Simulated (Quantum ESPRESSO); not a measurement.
# SrAs2Pd2 (I4/mmm): zone-centre phonons

Which modes does SrAs2Pd2 (I4/mmm) have at the zone centre?

Method: DFT LDA, scalar-relativistic, plane waves, GBRV ultrasoft pseudopotentials, in Quantum ESPRESSO 7.5.

## (1) The structure

The structure is tetragonal, space group I4/mmm (No. 139). The conventional cell has a = 4.398 Å, b = 4.398 Å, c = 10.309 Å, α = 90.00°, β = 90.00°, γ = 90.00°. Sr has 10 As at 3.36 to 3.88 Å and 8 Pd at 3.39 Å nearest. Nearest to As lie 1 As at 2.55 Å and 4 Pd at 2.56 Å and 5 Sr at 3.36 to 3.88 Å. Nearest to Pd lie 4 As at 2.56 Å and 4 Pd at 3.11 Å and 4 Sr at 3.39 Å. Farther neighbours are not listed.

Coordinates:

```cif
data_structure
_symmetry_space_group_name_H-M 'I4/mmm'
_symmetry_Int_Tables_number 139
_cell_length_a 4.3981
_cell_length_b 4.3981
_cell_length_c 10.3091
_cell_angle_alpha 90.000
_cell_angle_beta 90.000
_cell_angle_gamma 90.000
_cell_volume 199.41
loop_
_atom_site_label
_atom_site_type_symbol
_atom_site_symmetry_multiplicity
_atom_site_Wyckoff_symbol
_atom_site_fract_x
_atom_site_fract_y
_atom_site_fract_z
_atom_site_occupancy
Sr1 Sr 2 a 0.00000 0.00000 0.00000 1
As1 As 4 e 0.50000 0.50000 0.12379 1
Pd1 Pd 4 d 0.00000 0.50000 0.25000 1
```

## (2) A probe with smearing

Before anything dear is run, a loose run with smearing shows whether this is a metal and how far the cell is from rest.

Contents of probe.in:

```
&control
   calculation = 'scf'
   prefix = 'x'
   outdir = './tmp'
   pseudo_dir = './pseudo'
   tprnfor = .true.
   tstress = .true.
   verbosity = 'high'
/
&system
   ibrav = 0
   nat = 5
   ntyp = 3
   ecutwfc = 40.0
   ecutrho = 240.0
   occupations = 'smearing'
   smearing = 'gaussian'
   degauss = 0.01
/
&electrons
   conv_thr = 1.0d-07
   mixing_beta = 0.7
   electron_maxstep = 100
/
ATOMIC_SPECIES
 Sr     87.6200  Sr.upf
 As     74.9216  As.upf
 Pd    106.4200  Pd.upf
CELL_PARAMETERS angstrom
    -2.199027683    2.199027683    5.154553685
     2.199027683   -2.199027683    5.154553685
     2.199027683    2.199027683   -5.154553685
ATOMIC_POSITIONS crystal
 Sr     0.000000000   0.000000000   0.000000000
 As     0.623792780   0.623792780   0.000000000
 As     0.376207220   0.376207220   0.000000000
 Pd     0.750000000   0.250000000   0.500000000
 Pd     0.250000000   0.750000000   0.500000000
K_POINTS automatic
 6 6 6 0 0 0
```

The run is started by

```sh
OMP_NUM_THREADS=1 mpirun -n 4 pw.x -nk 4 -in probe.in > probe.out
```

Output:

```text
[banners, grids, parts of the stress and lines that vanish by symmetry left out]
Program PWSCF v.7.5
     Message from routine setup:
     using ibrav=0 with symmetry is DISCOURAGED, use correct ibrav instead
[...]
kinetic-energy cutoff     =      40.0000  Ry
     charge density cutoff     =     240.0000  Ry
     scf convergence threshold =      1.0E-07
[...]
Exchange-correlation=  SLA  PZ   NOGX NOGC
                           (   1   1   0   0   0   0   0)
[...]
16 Sym. Ops., with inversion, found
[...]
(     0          1          0      )
                  (     0          0          1      )
[...]
(  0.0000000  1.0000000  0.0000000 )
                  (  0.0000000  0.0000000  1.0000000 )
[...]
(     1          0          0      )
                  (    -1         -1         -1      )
[...]
( -1.0000000  0.0000000 -0.0000000 )
                  ( -0.0000000  0.0000000 -1.0000000 )
[...]
number of k points=    30  Gaussian smearing, width (Ry)=  0.0100
[...]
End of self-consistent calculation
[...]
the Fermi energy is    11.6842 ev
!    total energy              =    -547.70603057 Ry
[...]
convergence has been achieved in  11 iterations
[...]
atom    1 type  1   force =    -0.00000000   -0.00000000   -0.00000000
     atom    2 type  2   force =    -0.00000000    0.00000000    0.00820737
     atom    3 type  2   force =     0.00000000   -0.00000000   -0.00820737
     atom    4 type  3   force =     0.00000000    0.00000000    0.00000000
     atom    5 type  3   force =    -0.00000000   -0.00000000    0.00000000
[...]
Total force =     0.011607     Total SCF correction =     0.000030
[...]
total   stress  (Ry/bohr**3)                   (kbar)     P=      -50.57
[...]
XML data file, charge density, pseudopotentials, collected wavefunctions

   JOB DONE.
```

It took 29 s on 4 MPI ranks of Arm Neoverse V1, shared host.

This step gave:

```
volume per atom   : 19.94 Å³
pressure          : -5.057 GPa
gap on the k-mesh : 0 eV
```

No gap opens on this mesh, so smearing is kept; the start stands at -5.1 GPa.

## (3) Relaxing the cell and atoms

The relaxation runs at a cutoff a fifth above that of the response, since stress converges more slowly with the basis than frequencies do. Forces and stress are brought to rest with tight thresholds.

relax.in, as its differences from probe.in of step 2:

```diff
@@ -1,3 +1,3 @@
 &control
-   calculation = 'scf'
+   calculation = 'vc-relax'
    prefix = 'x'
@@ -7,3 +7,5 @@
    tstress = .true.
-   verbosity = 'high'
+   forc_conv_thr = 2.0d-05
+   etot_conv_thr = 1.0d-07
+   nstep = 40
 /
@@ -13,12 +15,17 @@
    ntyp = 3
-   ecutwfc = 40.0
-   ecutrho = 240.0
+   ecutwfc = 48
+   ecutrho = 288.0
    occupations = 'smearing'
-   smearing = 'gaussian'
-   degauss = 0.01
+   smearing = 'mv'
+   degauss = 0.02
 /
 &electrons
-   conv_thr = 1.0d-07
+   conv_thr = 1.0d-11
    mixing_beta = 0.7
    electron_maxstep = 100
+/
+&ions
+/
+&cell
+   press_conv_thr = 0.2
 /
```

The run is started by

```sh
OMP_NUM_THREADS=1 mpirun -n 4 pw.x -nk 4 -in relax.in > relax.out
```

Output:

```text
[banners, grids, parts of the stress and lines that vanish by symmetry left out]
[banner, memory and clock lines left out]
Program PWSCF v.7.5

[...]
kinetic-energy cutoff     =      48.0000  Ry
     charge density cutoff     =     288.0000  Ry
     scf convergence threshold =      1.0E-11
[...]
energy convergence thresh.=      1.0E-07
     force convergence thresh. =      2.0E-05
     press convergence thresh. =      2.0E-01
     Exchange-correlation=  SLA  PZ   NOGX NOGC
                           (   1   1   0   0   0   0   0)
[...]
16 Sym. Ops., with inversion, found
[...]
number of k points=    30  Marzari-Vanderbilt smearing, width (Ry)=  0.0200
[...]
End of self-consistent calculation
[...]
the Fermi energy is    11.7038 ev
!    total energy              =    -547.70614236 Ry
[...]
convergence has been achieved in  15 iterations
[...]
atom    1 type  1   force =     0.00000000    0.00000000    0.00000000
     atom    2 type  2   force =    -0.00000000    0.00000000    0.00909386
     atom    3 type  2   force =     0.00000000    0.00000000   -0.00909386
     atom    4 type  3   force =    -0.00000000    0.00000000    0.00000000
     atom    5 type  3   force =     0.00000000   -0.00000000    0.00000000
     Total force =     0.012861     Total SCF correction =     0.000002
[...]
total   stress  (Ry/bohr**3)                   (kbar)     P=      -51.67
[...]
number of bfgs steps    =   0
[...]
CELL_PARAMETERS (angstrom)
[...]
ATOMIC_POSITIONS (crystal)
Sr               0.0000000000        0.0000000000        0.0000000000
As               0.6242595772        0.6242595772        0.0000000000
As               0.3757404228        0.3757404228        0.0000000000
Pd               0.7500000000        0.2500000000        0.5000000000
[...]
New effective cutoffs (rho, wfc):  293.14   48.88
[...]
End of self-consistent calculation
[...]
the Fermi energy is    12.1427 ev
!    total energy              =    -547.71092902 Ry
[...]
convergence has been achieved in   9 iterations
[...]
atom    1 type  1   force =     0.00000000    0.00000000    0.00000000
     atom    2 type  2   force =    -0.00000000    0.00000000    0.00087973
     atom    3 type  2   force =    -0.00000000    0.00000000   -0.00087973
     atom    4 type  3   force =     0.00000000    0.00000000    0.00000000
     atom    5 type  3   force =     0.00000000    0.00000000    0.00000000
     Total force =     0.001244     Total SCF correction =     0.000001
[...]
total   stress  (Ry/bohr**3)                   (kbar)     P=      -26.46
[...]
number of bfgs steps    =   1
[...]
CELL_PARAMETERS (angstrom)
[...]
ATOMIC_POSITIONS (crystal)
[...]
New effective cutoffs (rho, wfc):  298.62   49.80
[...]
End of self-consistent calculation
[...]
the Fermi energy is    12.5962 ev
!    total energy              =    -547.71237718 Ry
[...]
convergence has been achieved in   9 iterations
[...]
atom    1 type  1   force =     0.00000000    0.00000000    0.00000000
     atom    2 type  2   force =     0.00000000   -0.00000000   -0.00663758
     atom    3 type  2   force =     0.00000000    0.00000000    0.00663758
     atom    4 type  3   force =    -0.00000000   -0.00000000    0.00000000
[...]
number of bfgs steps    =   7
[...]
the Fermi energy is    12.6015 ev
!    total energy              =    -547.71257713 Ry
[...]
convergence has been achieved in   7 iterations
[...]
Total force =     0.000950     Total SCF correction =     0.000001
[...]
total   stress  (Ry/bohr**3)                   (kbar)     P=        0.30
[...]
number of bfgs steps    =   8
[...]
the Fermi energy is    12.5990 ev
!    total energy              =    -547.71258177 Ry
[...]
convergence has been achieved in   7 iterations
[...]
Total force =     0.000263     Total SCF correction =     0.000000
[...]
total   stress  (Ry/bohr**3)                   (kbar)     P=        0.23
[...]
number of bfgs steps    =   9
[...]
New effective cutoffs (rho, wfc):  300.00   50.08
[...]
the Fermi energy is    12.5960 ev
!    total energy              =    -547.71258263 Ry
[...]
convergence has been achieved in   6 iterations
[...]
Total force =     0.000056     Total SCF correction =     0.000001
[...]
total   stress  (Ry/bohr**3)                   (kbar)     P=        0.08
[...]
number of bfgs steps    =  10
[...]
CELL_PARAMETERS (angstrom)
[...]
ATOMIC_POSITIONS (crystal)
[...]
New effective cutoffs (rho, wfc):  299.98   50.07
[...]
End of self-consistent calculation
[...]
the Fermi energy is    12.5946 ev
!    total energy              =    -547.71258266 Ry
[...]
convergence has been achieved in   6 iterations
[...]
atom    3 type  2   force =    -0.00000000    0.00000000    0.00000224
     atom    4 type  3   force =    -0.00000000   -0.00000000    0.00000000
     atom    5 type  3   force =     0.00000000    0.00000000   -0.00000000
     Total force =     0.000003     Total SCF correction =     0.000000
[...]
total   stress  (Ry/bohr**3)                   (kbar)     P=        0.01
[...]
bfgs converged in  12 scf cycles and  11 bfgs steps
[...]
End of BFGS Geometry Optimization
     Final enthalpy           =    -547.7125826596 Ry
     File ./tmp/x.bfgs deleted, as requested
[...]
CELL_PARAMETERS (angstrom)
[...]
ATOMIC_POSITIONS (crystal)
[...]
Pd               0.7500000000        0.2500000000        0.5000000000
Pd               0.2500000000        0.7500000000        0.5000000000
[...]
Final scf calculation at the relaxed structure.
[...]
kinetic-energy cutoff     =      48.0000  Ry
     charge density cutoff     =     288.0000  Ry
     scf convergence threshold =      2.0E-13
[...]
press convergence thresh. =      2.0E-01
     Exchange-correlation=  SLA  PZ   NOGX NOGC
                           (   1   1   0   0   0   0   0)
[...]
16 Sym. Ops., with inversion, found
[...]
number of k points=    30  Marzari-Vanderbilt smearing, width (Ry)=  0.0200
[...]
c_bands:  1 eigenvalues not converged
     c_bands:  1 eigenvalues not converged
     c_bands:  1 eigenvalues not converged
[...]
End of self-consistent calculation
[...]
the Fermi energy is    12.5947 ev
!    total energy              =    -547.71233242 Ry
[...]
convergence has been achieved in  16 iterations
[...]
atom    1 type  1   force =    -0.00000000   -0.00000000    0.00000000
     atom    2 type  2   force =     0.00000000   -0.00000000   -0.00002515
     atom    3 type  2   force =    -0.00000000    0.00000000    0.00002515
     atom    4 type  3   force =     0.00000000    0.00000000   -0.00000000
     atom    5 type  3   force =    -0.00000000   -0.00000000   -0.00000000
     Total force =     0.000036     Total SCF correction =     0.000000
[...]
total   stress  (Ry/bohr**3)                   (kbar)     P=       -0.23
[...]
XML data file, charge density, pseudopotentials, collected wavefunctions
```

The job ended after 9.3 min (4 MPI ranks).

Step by step:

```
step  energy less that of the first step (eV)  largest force (eV/Å)  pressure (GPa)  volume (Å³)
   1                                   0.0000                0.2338           -5.17        99.70
   2                                  -0.0651                0.0226           -2.65        97.10
   3                                  -0.0848                0.1707            0.22        94.52
   4                                  -0.0859                0.1189           -0.02        94.67
   5                                  -0.0865                0.0752           -0.08        94.65
   6                                  -0.0872                0.0162           -0.07        94.55
   7                                  -0.0873                0.0148           -0.02        94.46
   8                                  -0.0874                0.0208            0.01        94.41
   9                                  -0.0875                0.0173            0.03        94.39
  10                                  -0.0876                0.0048            0.02        94.40
  11                                  -0.0876                0.0010            0.01        94.42
  12                                  -0.0876                0.0001            0.00        94.43
  13                                  -0.0842                0.0006           -0.02        94.43
```

```
conventional cell, symmetrised  before   after  change
                         a (Å)   4.398   4.306  -2.1 %
                         b (Å)   4.398   4.306  -2.1 %
                         c (Å)  10.309  10.188  -1.2 %
              volume (Å³/atom)   19.94   18.89  -5.3 %
```

The atoms that moved most (Å, as changes of fractional coordinates times the final cell):

```
atom     dx     dy      dz  length
 As2  0.000  0.000  -0.010   0.010
 As3  0.000  0.000   0.010   0.010
```

The last row of the table of steps is pw.x's closing run on a basis chosen anew for the final cell, so its energy can jump.

This step gave:

* volume per atom: 18.89 Å³
* pressure: -0.02267 GPa

The volume changes by -5.3 % from the cell with which this run began.

## (4) Ground state

Perturbation theory inherits every error of the wavefunctions, so the threshold is set near the limit of the arithmetic. Smearing stays on, as the first look found no gap above 0.3 eV.

Contents of scf.in:

```
&control
   calculation = 'scf'
   prefix = 'x'
   outdir = './tmp'
   pseudo_dir = './pseudo'
   tprnfor = .true.
   tstress = .true.
/
&system
   ibrav = 0
   nat = 5
   ntyp = 3
   ecutwfc = 40.0
   ecutrho = 240.0
   occupations = 'smearing'
   smearing = 'mv'
   degauss = 0.02
/
&electrons
   conv_thr = 1.0d-12
   mixing_beta = 0.7
   electron_maxstep = 100
/
ATOMIC_SPECIES
 Sr     87.6200  Sr.upf
 As     74.9216  As.upf
 Pd    106.4200  Pd.upf
CELL_PARAMETERS angstrom
    -2.152752622    2.152752622    5.094012549
     2.152752622   -2.152752622    5.094012549
     2.152752622    2.152752622   -5.094012549
ATOMIC_POSITIONS crystal
 Sr     0.000000000   0.000000000   0.000000000
 As     0.622781074   0.622781074   0.000000000
 As     0.377218926   0.377218926   0.000000000
 Pd     0.750000000   0.250000000   0.500000000
 Pd     0.250000000   0.750000000   0.500000000
K_POINTS automatic
 6 6 6 0 0 0
```

The run is started by

```sh
OMP_NUM_THREADS=1 mpirun -n 4 pw.x -nk 4 -in scf.in > scf.out
```

Output:

```text
[banners, grids, parts of the stress and lines that vanish by symmetry left out]
[banner, memory and clock lines left out]
Program PWSCF v.7.5

[...]
kinetic-energy cutoff     =      40.0000  Ry
     charge density cutoff     =     240.0000  Ry
     scf convergence threshold =      1.0E-12
[...]
Exchange-correlation=  SLA  PZ   NOGX NOGC
                           (   1   1   0   0   0   0   0)
[...]
16 Sym. Ops., with inversion, found
[...]
number of k points=    30  Marzari-Vanderbilt smearing, width (Ry)=  0.0200
[...]
End of self-consistent calculation
[...]
the Fermi energy is    12.5950 ev
!    total energy              =    -547.71109829 Ry
[...]
convergence has been achieved in  16 iterations
[...]
atom    1 type  1   force =     0.00000000    0.00000000    0.00000000
     atom    2 type  2   force =     0.00000000    0.00000000   -0.00001601
     atom    3 type  2   force =     0.00000000    0.00000000    0.00001601
     atom    4 type  3   force =     0.00000000    0.00000000    0.00000000
     atom    5 type  3   force =     0.00000000    0.00000000    0.00000000
     Total force =     0.000023     Total SCF correction =     0.000001
[...]
total   stress  (Ry/bohr**3)                   (kbar)     P=        0.70
[...]
XML data file, charge density, pseudopotentials, collected wavefunctions
```

Run time: 42 s. Hardware: 4 MPI ranks.

This step gave:

* pressure: 0.07 GPa

The cell stands at 0.07 GPa, close enough for phonons.

(Continued in part 2 of 2.)

[Host names and launcher messages were left out of these logs when they were recorded.]

[Logs are printed without paths, hosts, clocks, repeated set-up lines and the standing remarks that a program may print on its own settings, such as how far it seeks lower states.]

[Hosts, paths, dates, database ids (printed as entryN), source tags and the programs' standing remarks are cut or masked in the printed files.]
